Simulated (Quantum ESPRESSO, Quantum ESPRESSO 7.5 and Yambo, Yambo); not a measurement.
# Quasiparticle gap of MoSe2 (P6_3/mmc) in Yambo

How does a plane-wave GW calculation on MoSe2 (P6_3/mmc) run from the first input to the gap?

Method: PBE and many-body steps on it, plane waves, in Quantum ESPRESSO 7.5 and Yambo 5.3.0.

The database entry behind the starting cell has ideal inner coordinates that were not refined, so it need not match the best structure at ambient conditions.

## (1) Set-up

The structure is hexagonal, space group P6_3/mmc (No. 194). Conventional cell: a = 3.288 Å, b = 3.288 Å, c = 12.900 Å, α = 90.00°, β = 90.00°, γ = 120.00°. Nearest to Mo lie 6 Se at 2.53 Å. Nearest to Se lie 3 Mo at 2.53 Å. Farther neighbours and most contacts between anions are not listed.

Geometry: measured (diffraction); atoms relaxed with PBE. The runs that relaxed it are not among those shown.

## (2) Ground state

This step: Quantum ESPRESSO 7.5; DFT, PBE, plane waves, norm-conserving pseudopotentials.

The ground-state density comes first.

The input, pw.in:

```
&control
  calculation = 'scf'
  prefix = 'x'
  outdir = 'o'
  pseudo_dir = 'pseudo'
/
&system
  ibrav = 0
  nat = 6
  ntyp = 2
  ecutwfc = 104.0
  nbnd = 69
  force_symmorphic = .true.
/
&electrons
  conv_thr = 1e-10
  electron_maxstep = 80
  mixing_beta = 0.5
/
ATOMIC_SPECIES
  Mo 95.95 Mo.upf
  Se 78.971 Se.upf
CELL_PARAMETERS angstrom
  3.2880000000 0.0000000000 0.0000000000
  -1.6440000000 2.8474915276 0.0000000000
  0.0000000000 0.0000000000 12.9000000000
ATOMIC_POSITIONS crystal
  Mo 0.3333333333 0.6666666667 0.2500000000
  Mo 0.6666666667 0.3333333333 0.7500000000
  Se 0.3333333333 0.6666666667 0.6202353616
  Se 0.6666666667 0.3333333333 0.1202353616
  Se 0.3333333333 0.6666666667 0.8797646383
  Se 0.6666666667 0.3333333333 0.3797646384
K_POINTS automatic
  6 6 2 0 0 0
```

On the command line:

```sh
OMP_NUM_THREADS=1 mpirun -n 8 pw.x -nk 8 -in pw.in > pw.out
```

The program printed:

```text
Program PWSCF v.7.5 starts

     This program is part of the open-source Quantum ESPRESSO suite
     for quantum simulation of materials; please cite
         "P. Giannozzi et al., J. Phys.:Condens. Matter 21 395502 (2009);
         "P. Giannozzi et al., J. Phys.:Condens. Matter 29 465901 (2017);
         "P. Giannozzi et al., J. Chem. Phys. 152 154105 (2020);
     in publications or presentations arising from this work. More details at
     Message from routine setup:
     using ibrav=0 with symmetry is DISCOURAGED, use correct ibrav instead

     G-vector sticks info

     bravais-lattice index     =            0
     lattice parameter (alat)  =       6.2134  a.u.
     unit-cell volume          =     815.0431 (a.u.)^3
     number of atoms/cell      =            6
     number of atomic types    =            2
     number of electrons       =       124.00
     number of Kohn-Sham states=           69
     kinetic-energy cutoff     =     104.0000  Ry
     charge density cutoff     =     416.0000  Ry
     scf convergence threshold =      1.0E-10
     mixing beta               =       0.5000
     number of iterations used =            8  plain     mixing
     Exchange-correlation= PBE
                           (   1   4   3   4   0   0   0)

     celldm(1)=   6.213419  celldm(2)=   0.000000  celldm(3)=   0.000000
     celldm(4)=   0.000000  celldm(5)=   0.000000  celldm(6)=   0.000000

     crystal axes: (cart. coord. in units of alat)
               a(1) = (   1.000000   0.000000   0.000000 )
               a(2) = (  -0.500000   0.866025   0.000000 )
               a(3) = (   0.000000   0.000000   3.923358 )

     reciprocal axes: (cart. coord. in units 2 pi/alat)
               b(1) = (  1.000000  0.577350 -0.000000 )
               b(2) = (  0.000000  1.154701  0.000000 )
               b(3) = (  0.000000 -0.000000  0.254884 )
     Pseudo is Norm-conserving + core correction, Zval = 14.0
     Generated using ONCVPSP code by D. R. Hamann
     Using radial grid of 1640 points,  6 beta functions with:
     Pseudo is Norm-conserving + core correction, Zval = 24.0
     Generated using ONCVPSP code by D. R. Hamann
     Using radial grid of 1214 points,  6 beta functions with:
     Mo               14.00    95.95000     Mo( 1.00)
     Se               24.00    78.97100     Se( 1.00)

     12 Sym. Ops., with inversion, found

   Cartesian axes

     site n.     atom                  positions (alat units)
         1        Mo     tau(   1) = (  -0.0000000   0.5773503   0.9808394  )
         2        Mo     tau(   2) = (   0.5000000   0.2886751   2.9425182  )
         3        Se     tau(   3) = (  -0.0000000   0.5773503   2.4334052  )
         4        Se     tau(   4) = (   0.5000000   0.2886751   0.4717263  )
         5        Se     tau(   5) = (  -0.0000000   0.5773503   3.4516313  )
         6        Se     tau(   6) = (   0.5000000   0.2886751   1.4899525  )

     number of k points=    14
                       cart. coord. in units 2pi/alat
        k(    1) = (   0.0000000   0.0000000   0.0000000), wk =   0.0277778
        k(    2) = (   0.0000000   0.0000000  -0.1274419), wk =   0.0277778
        k(    3) = (   0.0000000   0.1924501   0.0000000), wk =   0.1666667
        k(    4) = (   0.0000000   0.1924501  -0.1274419), wk =   0.1666667
        k(    5) = (   0.0000000   0.3849002   0.0000000), wk =   0.1666667
        k(    6) = (   0.0000000   0.3849002  -0.1274419), wk =   0.1666667
        k(    7) = (   0.0000000  -0.5773503   0.0000000), wk =   0.0833333
        k(    8) = (   0.0000000  -0.5773503  -0.1274419), wk =   0.0833333
        k(    9) = (   0.1666667   0.2886751   0.0000000), wk =   0.1666667
        k(   10) = (   0.1666667   0.2886751  -0.1274419), wk =   0.1666667
        k(   11) = (   0.1666667   0.4811252   0.0000000), wk =   0.3333333
        k(   12) = (   0.1666667   0.4811252  -0.1274419), wk =   0.3333333
        k(   13) = (   0.3333333   0.5773503   0.0000000), wk =   0.0555556
        k(   14) = (   0.3333333   0.5773503  -0.1274419), wk =   0.0555556

     Dense  grid:   116841 G-vectors     FFT dimensions: (  45,  45, 160)

     Initial potential from superposition of free atoms

     starting charge     123.9968, renormalised to     124.0000
     Starting wfcs are   72 randomized atomic wfcs

     per-process dynamical memory:   124.4 Mb

     Self-consistent Calculation

     iteration #  1     ecut=   104.00 Ry     beta= 0.50

     Threshold (ethr) on eigenvalues was too large:
     Diagonalizing with lowered threshold

     total energy              =   -2987.27710821 Ry
     estimated scf accuracy    <       0.59183391 Ry

     iteration #  2     ecut=   104.00 Ry     beta= 0.50

     total energy              =   -2987.13496627 Ry
     estimated scf accuracy    <       2.50211906 Ry

     iteration #  3     ecut=   104.00 Ry     beta= 0.50

     total energy              =   -2987.49939919 Ry
     estimated scf accuracy    <       0.08914457 Ry

     iteration #  4     ecut=   104.00 Ry     beta= 0.50

     total energy              =   -2987.50504296 Ry
     estimated scf accuracy    <       0.00580493 Ry

     iteration #  5     ecut=   104.00 Ry     beta= 0.50

     total energy              =   -2987.50607724 Ry
     estimated scf accuracy    <       0.00196079 Ry

     iteration #  6     ecut=   104.00 Ry     beta= 0.50

     total energy              =   -2987.50621701 Ry
     estimated scf accuracy    <       0.00053037 Ry

     iteration #  7     ecut=   104.00 Ry     beta= 0.50

     total energy              =   -2987.50627619 Ry
     estimated scf accuracy    <       0.00009515 Ry

     iteration #  8     ecut=   104.00 Ry     beta= 0.50

     total energy              =   -2987.50627921 Ry
     estimated scf accuracy    <       0.00001048 Ry

     iteration #  9     ecut=   104.00 Ry     beta= 0.50

     total energy              =   -2987.50628118 Ry
     estimated scf accuracy    <       0.00000087 Ry

     iteration # 10     ecut=   104.00 Ry     beta= 0.50

     total energy              =   -2987.50628124 Ry
     estimated scf accuracy    <       0.00000006 Ry

     iteration # 11     ecut=   104.00 Ry     beta= 0.50

     total energy              =   -2987.50628125 Ry
     estimated scf accuracy    <          2.2E-09 Ry

     iteration # 12     ecut=   104.00 Ry     beta= 0.50

     total energy              =   -2987.50628125 Ry
     estimated scf accuracy    <          1.4E-10 Ry

     iteration # 13     ecut=   104.00 Ry     beta= 0.50

     End of self-consistent calculation

          k = 0.0000 0.0000 0.0000 ( 14581 PWs)   bands (ev):

  -194.5484-194.5484-194.5484-194.5484-134.0470-134.0470-134.0470-134.0470
  -134.0470-134.0470-134.0470-134.0470-133.9988-133.9988-133.9988-133.9988
   -47.6119 -47.6119 -34.2403 -34.2403 -34.2403 -34.2403 -34.2400 -34.2400
   -34.2400 -34.2400 -34.1989 -34.1989 -34.1986 -34.1986 -34.1980 -34.1980
   -34.1977 -34.1977 -34.1836 -34.1832 -34.1815 -34.1812 -21.7761 -21.7760
   -21.5788 -21.5788 -21.5788 -21.5788  -1.2498  -0.9353  -0.3355   0.1298
     7.1142   8.2967  10.1564  11.0942  11.0942  11.1117  11.1117  12.0668
    12.0668  12.1182  12.1182  12.4608  12.8086  13.5667  16.0601  16.0601
    16.1352  16.1352  16.2130  16.2130  16.4276

          k = 0.0000 0.0000-0.1274 ( 14564 PWs)   bands (ev):

  -194.5484-194.5484-194.5484-194.5484-134.0470-134.0470-134.0470-134.0470
  -134.0470-134.0470-134.0470-134.0470-133.9988-133.9988-133.9988-133.9988
   -47.6119 -47.6119 -34.2403 -34.2403 -34.2403 -34.2403 -34.2400 -34.2400
   -34.2400 -34.2400 -34.1988 -34.1988 -34.1988 -34.1988 -34.1978 -34.1978
   -34.1978 -34.1978 -34.1834 -34.1834 -34.1814 -34.1814 -21.7760 -21.7760
   -21.5788 -21.5788 -21.5788 -21.5788  -1.1259  -1.1259  -0.0716  -0.0716
[...]
16.0776  16.0776  16.3400  16.3400  16.3400

          k = 0.0000 0.1925 0.0000 ( 14561 PWs)   bands (ev):

  -194.5484-194.5484-194.5484-194.5484-134.0470-134.0470-134.0470-134.0470
  -134.0470-134.0470-134.0470-134.0470-133.9988-133.9988-133.9988-133.9988
[...]
-34.2389 -34.2389 -34.1991 -34.1990 -34.1987 -34.1987 -34.1986 -34.1983
   -34.1981 -34.1978 -34.1830 -34.1828 -34.1810 -34.1807 -21.7614 -21.7614
   -21.6462 -21.6462 -21.5942 -21.5942  -0.8726  -0.5693  -0.1053   0.3145
     7.5595   8.7186   9.7605  10.1887  10.2720  10.9071  11.4460  11.4915
    11.5186  11.5915  11.9338  12.4914  12.7761  12.9329  15.1492  15.5006
    15.6918  15.7108  15.8927  15.9710  16.4510

          k = 0.0000 0.1925-0.1274 ( 14566 PWs)   bands (ev):

     [... further k-points ...]

     highest occupied, lowest unoccupied level (ev):    13.5667   14.4100

!    total energy              =   -2987.50628125 Ry
     estimated scf accuracy    <          2.3E-12 Ry

     The total energy is the sum of the following terms:
     one-electron contribution =   -2433.06005365 Ry
     hartree contribution      =    1141.59385716 Ry
     xc contribution           =    -272.18382480 Ry
     ewald contribution        =   -1423.85625995 Ry

     convergence has been achieved in  13 iterations

     XML data file, charge density, pseudopotentials, collected wavefunctions

=------------------------------------------------------------------------------=
   JOB DONE.
=------------------------------------------------------------------------------=
```

Run time: 64 s. Hardware: 8 MPI ranks of Arm Neoverse V1, shared host; peak memory 1.7 GiB.

Numbers from this step:

```
total energy               : -40647.0937 eV
gap                        : 0.8434 eV
k of the valence top       : 0, 0, 0
k of the conduction bottom : 0.1667, 0.1667, 0
least direct gap           : 1.442 eV
```

The gap is indirect, with the least direct gap 0.60 eV higher.

## (3) Bands along the symmetry lines

Levels along a band path, at the cheap level, show where the edges lie and whether the meshes to come will hold them.

The input, pw.in:

```
&control
  calculation = 'bands'
  prefix = 'x'
  outdir = 'o'
  pseudo_dir = 'pseudo'
/
&system
  ibrav = 0
  nat = 6
  ntyp = 2
  ecutwfc = 104.0
  nbnd = 68
  force_symmorphic = .true.
/
&electrons
  conv_thr = 1e-9
  electron_maxstep = 80
  diago_full_acc = .true.
  diago_thr_init = 5e-6
/
ATOMIC_SPECIES
  Mo 95.95 Mo.upf
  Se 78.971 Se.upf
CELL_PARAMETERS angstrom
  3.2880000000 0.0000000000 0.0000000000
  -1.6440000000 2.8474915276 0.0000000000
  0.0000000000 0.0000000000 12.9000000000
ATOMIC_POSITIONS crystal
  Mo 0.3333333333 0.6666666667 0.2500000000
  Mo 0.6666666667 0.3333333333 0.7500000000
  Se 0.3333333333 0.6666666667 0.6202353616
  Se 0.6666666667 0.3333333333 0.1202353616
  Se 0.3333333333 0.6666666667 0.8797646383
  Se 0.6666666667 0.3333333333 0.3797646384
K_POINTS crystal
  75
  0.00000000 0.00000000 0.00000000 1
  0.06250000 0.00000000 0.00000000 1
  0.12500000 0.00000000 0.00000000 1
  0.18750000 0.00000000 0.00000000 1
  0.25000000 0.00000000 0.00000000 1
  0.31250000 0.00000000 0.00000000 1
  0.37500000 0.00000000 0.00000000 1
  0.43750000 0.00000000 0.00000000 1
  0.50000000 0.00000000 0.00000000 1
  0.47916667 0.04166667 0.00000000 1
  0.45833333 0.08333333 0.00000000 1
  0.43750000 0.12500000 0.00000000 1
  0.41666666 0.16666666 0.00000000 1
  0.39583333 0.20833333 0.00000000 1
  0.37500000 0.25000000 0.00000000 1
  0.35416666 0.29166666 0.00000000 1
  0.33333333 0.33333333 0.00000000 1
  0.29166666 0.29166666 0.00000000 1
  0.25000000 0.25000000 0.00000000 1
  0.20833333 0.20833333 0.00000000 1
  0.16666666 0.16666666 0.00000000 1
  0.12500000 0.12500000 0.00000000 1
  0.08333333 0.08333333 0.00000000 1
  0.04166667 0.04166667 0.00000000 1
  0.00000000 0.00000000 0.00000000 1
  0.00000000 0.00000000 0.06250000 1
  0.00000000 0.00000000 0.12500000 1
  0.00000000 0.00000000 0.18750000 1
  0.00000000 0.00000000 0.25000000 1
  0.00000000 0.00000000 0.31250000 1
  0.00000000 0.00000000 0.37500000 1
  0.00000000 0.00000000 0.43750000 1
  0.00000000 0.00000000 0.50000000 1
  0.06250000 0.00000000 0.50000000 1
  0.12500000 0.00000000 0.50000000 1
  0.18750000 0.00000000 0.50000000 1
  0.25000000 0.00000000 0.50000000 1
  0.31250000 0.00000000 0.50000000 1
  0.37500000 0.00000000 0.50000000 1
  0.43750000 0.00000000 0.50000000 1
  0.50000000 0.00000000 0.50000000 1
  0.47916667 0.04166667 0.50000000 1
  0.45833333 0.08333333 0.50000000 1
  0.43750000 0.12500000 0.50000000 1
  0.41666666 0.16666666 0.50000000 1
  0.39583333 0.20833333 0.50000000 1
  0.37500000 0.25000000 0.50000000 1
  0.35416666 0.29166666 0.50000000 1
  0.33333333 0.33333333 0.50000000 1
  0.29166666 0.29166666 0.50000000 1
  0.25000000 0.25000000 0.50000000 1
  0.20833333 0.20833333 0.50000000 1
  0.16666666 0.16666666 0.50000000 1
  0.12500000 0.12500000 0.50000000 1
  0.08333333 0.08333333 0.50000000 1
  0.04166667 0.04166667 0.50000000 1
  0.00000000 0.00000000 0.50000000 1
  0.50000000 0.00000000 0.50000000 1
  0.50000000 0.00000000 0.43750000 1
  0.50000000 0.00000000 0.37500000 1
  0.50000000 0.00000000 0.31250000 1
  0.50000000 0.00000000 0.25000000 1
  0.50000000 0.00000000 0.18750000 1
  0.50000000 0.00000000 0.12500000 1
  0.50000000 0.00000000 0.06250000 1
  0.50000000 -0.00000000 0.00000000 1
  0.33333333 0.33333333 0.50000000 1
  0.33333333 0.33333333 0.43750000 1
  0.33333333 0.33333333 0.37500000 1
  0.33333333 0.33333333 0.31250000 1
  0.33333333 0.33333333 0.25000000 1
  0.33333333 0.33333333 0.18750000 1
  0.33333333 0.33333333 0.12500000 1
  0.33333333 0.33333333 0.06250000 1
  0.33333333 0.33333333 0.00000000 1
```

The program printed:

```text
[banner, memory and clock lines left out]
Program PWSCF v.7.5 starts

     Atomic positions and unit cell read from directory:
     o/x.save/

     Message from routine setup:
     using ibrav=0 with symmetry is DISCOURAGED, use correct ibrav instead

     G-vector sticks info

     bravais-lattice index     =            0
     lattice parameter (alat)  =       6.2134  a.u.
     unit-cell volume          =     815.0431 (a.u.)^3
     number of atoms/cell      =            6
     number of atomic types    =            2
     number of electrons       =       124.00
     number of Kohn-Sham states=           68
     kinetic-energy cutoff     =     104.0000  Ry
     charge density cutoff     =     416.0000  Ry
     Exchange-correlation= PBE
                           (   1   4   3   4   0   0   0)

     celldm(1)=   6.213419  celldm(2)=   0.000000  celldm(3)=   0.000000
     celldm(4)=   0.000000  celldm(5)=   0.000000  celldm(6)=   0.000000

     crystal axes: (cart. coord. in units of alat)
               a(1) = (   1.000000   0.000000   0.000000 )
               a(2) = (  -0.500000   0.866025   0.000000 )
               a(3) = (   0.000000   0.000000   3.923358 )

     reciprocal axes: (cart. coord. in units 2 pi/alat)
               b(1) = (  1.000000  0.577350 -0.000000 )
               b(2) = (  0.000000  1.154701  0.000000 )
               b(3) = (  0.000000 -0.000000  0.254884 )
     Pseudo is Norm-conserving + core correction, Zval = 14.0
     Generated using ONCVPSP code by D. R. Hamann
     Using radial grid of 1640 points,  6 beta functions with:
     Pseudo is Norm-conserving + core correction, Zval = 24.0
     Generated using ONCVPSP code by D. R. Hamann
     Using radial grid of 1214 points,  6 beta functions with:
     Mo               14.00    95.95000     Mo( 1.00)
     Se               24.00    78.97100     Se( 1.00)

     12 Sym. Ops., with inversion, found

   Cartesian axes

     site n.     atom                  positions (alat units)
         1        Mo     tau(   1) = (  -0.0000000   0.5773503   0.9808394  )
         2        Mo     tau(   2) = (   0.5000000   0.2886751   2.9425182  )
         3        Se     tau(   3) = (  -0.0000000   0.5773503   2.4334052  )
         4        Se     tau(   4) = (   0.5000000   0.2886751   0.4717263  )
         5        Se     tau(   5) = (  -0.0000000   0.5773503   3.4516313  )
         6        Se     tau(   6) = (   0.5000000   0.2886751   1.4899525  )

     number of k points=    75
                       cart. coord. in units 2pi/alat
        k(    1) = (   0.0000000   0.0000000   0.0000000), wk =   0.0266667
        k(    2) = (   0.0625000   0.0360844   0.0000000), wk =   0.0266667
        k(    3) = (   0.1250000   0.0721688   0.0000000), wk =   0.0266667
[...]
[... 63 further rows ...]
        k(   74) = (   0.3333333   0.5773503   0.0159302), wk =   0.0266667
        k(   75) = (   0.3333333   0.5773503   0.0000000), wk =   0.0266667

     Dense  grid:   116841 G-vectors     FFT dimensions: (  45,  45, 160)

     The potential is recalculated from file :
     o/x.save/charge-density

     Starting wfcs are   72 randomized atomic wfcs

     Band Structure Calculation

     End of band structure calculation

          k = 0.0000 0.0000 0.0000 ( 14581 PWs)   bands (ev):

  -194.5484-194.5484-194.5484-194.5484-134.0470-134.0470-134.0470-134.0470
  -134.0470-134.0470-134.0470-134.0470-133.9988-133.9988-133.9988-133.9988
   -47.6119 -47.6119 -34.2403 -34.2403 -34.2403 -34.2403 -34.2400 -34.2400
   -34.2400 -34.2400 -34.1989 -34.1989 -34.1986 -34.1986 -34.1980 -34.1980
   -34.1977 -34.1977 -34.1836 -34.1832 -34.1815 -34.1812 -21.7761 -21.7760
[...]
16.1353  16.1358  16.2130  16.2135

          k = 0.0625 0.0361 0.0000 ( 14579 PWs)   bands (ev):

  -194.5484-194.5484-194.5484-194.5484-134.0470-134.0470-134.0470-134.0470
[...]
16.0636  16.1188  16.1308  16.1474

          k = 0.1250 0.0722 0.0000 ( 14567 PWs)   bands (ev):

[...]
15.8074  15.8443  15.8830  16.1499

[...]
k = 0.3333 0.5774 0.0159 ( 14649 PWs)   bands (ev):

[...]
15.1981  16.2417  16.2417  16.2527

          k = 0.3333 0.5774 0.0000 ( 14634 PWs)   bands (ev):

  -194.5484-194.5484-194.5484-194.5484-134.0470-134.0470-134.0470-134.0470
  -134.0470-134.0470-134.0470-134.0470-133.9988-133.9988-133.9988-133.9988
[...]
8.0004   8.2189   8.5316   8.5316   9.0063   9.3325   9.8213   9.8213
     9.9591   9.9591  11.1944  11.1944  13.0977  13.3089  14.7506  14.7506
    15.1889  16.2397  16.2398  16.2660

     XML data file, pseudopotentials, collected wavefunctions
```

Wall time 54 s (8 MPI ranks); peak memory 1.5 GiB; 7.1 min of CPU time.

This step gave:

* gap: 0.8434 eV
* k of the valence top: 0, 0, 0
* k of the conduction bottom: 0.1667, 0.1667, 0
* least direct gap: 1.442 eV

The gap is 0.843 eV, as in the run before at this level.

The electronic bands at the labelled points (eV, zero at the top of the highest filled band):

| point | band 59 | band 60 | band 61 | band 62 | band 63 | band 64 | band 65 | band 66 |
| --- | --- | --- | --- | --- | --- | --- | --- | --- |
| Γ | -1.45 | -1.11 | -0.76 | 0.00 | 2.49 | 2.49 | 2.57 | 2.57 |
| halfway | -1.68 | -1.31 | -1.27 | -1.14 | 1.18 | 1.77 | 1.99 | 2.03 |
| M | -1.17 | -1.13 | -1.07 | -0.86 | 1.58 | 1.62 | 1.83 | 2.17 |
| halfway | -2.51 | -2.05 | -0.73 | -0.51 | 1.45 | 1.59 | 2.16 | 2.23 |
| K | -2.37 | -2.37 | -0.47 | -0.26 | 1.18 | 1.18 | 1.62 | 2.67 |
| halfway | -1.44 | -1.30 | -1.12 | -1.07 | 0.84 | 1.71 | 1.71 | 1.76 |
| Γ | -1.45 | -1.11 | -0.76 | 0.00 | 2.49 | 2.49 | 2.57 | 2.57 |
| halfway | -1.46 | -1.46 | -0.44 | -0.04 | 2.50 | 2.50 | 2.54 | 2.54 |
| A | -1.47 | -1.47 | -0.17 | -0.17 | 2.51 | 2.51 | 2.51 | 2.51 |
| halfway | -1.72 | -1.72 | -1.14 | -1.14 | 1.51 | 1.51 | 1.89 | 1.89 |
| L | -1.11 | -1.11 | -1.00 | -1.00 | 1.60 | 1.60 | 2.01 | 2.01 |
| halfway | -2.33 | -2.33 | -0.62 | -0.62 | 1.53 | 1.53 | 2.20 | 2.20 |
| H | -2.57 | -2.57 | -0.38 | -0.38 | 1.19 | 1.19 | 2.11 | 2.11 |
| halfway | -1.44 | -1.44 | -1.09 | -1.09 | 1.19 | 1.19 | 1.85 | 1.85 |
| A | -1.47 | -1.47 | -0.17 | -0.17 | 2.51 | 2.51 | 2.51 | 2.51 |
| jump to L | -1.11 | -1.11 | -1.00 | -1.00 | 1.60 | 1.60 | 2.01 | 2.01 |
| halfway | -1.15 | -1.09 | -1.08 | -0.90 | 1.58 | 1.62 | 1.88 | 2.13 |
| M | -1.17 | -1.13 | -1.07 | -0.86 | 1.58 | 1.62 | 1.83 | 2.17 |
| jump to H | -2.57 | -2.57 | -0.38 | -0.38 | 1.19 | 1.19 | 2.11 | 2.11 |
| halfway | -2.46 | -2.46 | -0.45 | -0.30 | 1.19 | 1.19 | 1.76 | 2.51 |
| K | -2.37 | -2.37 | -0.47 | -0.26 | 1.18 | 1.18 | 1.62 | 2.67 |

(Continued in part 2 of 3.)

[Paths, hosts, dates, memory and timing lines, banners, echoed tables and standing remarks are left out of the program output.]

[Logs are printed without paths, hosts, clocks, repeated set-up lines and the standing remarks that a program may print on its own settings, such as how far it seeks lower states.]

[Runs of the session that timed out or met a known fault of the program may be left out.]

[Hosts, paths, dates, database ids (printed as entryN), source tags and the programs' standing remarks are cut or masked in the printed files.]
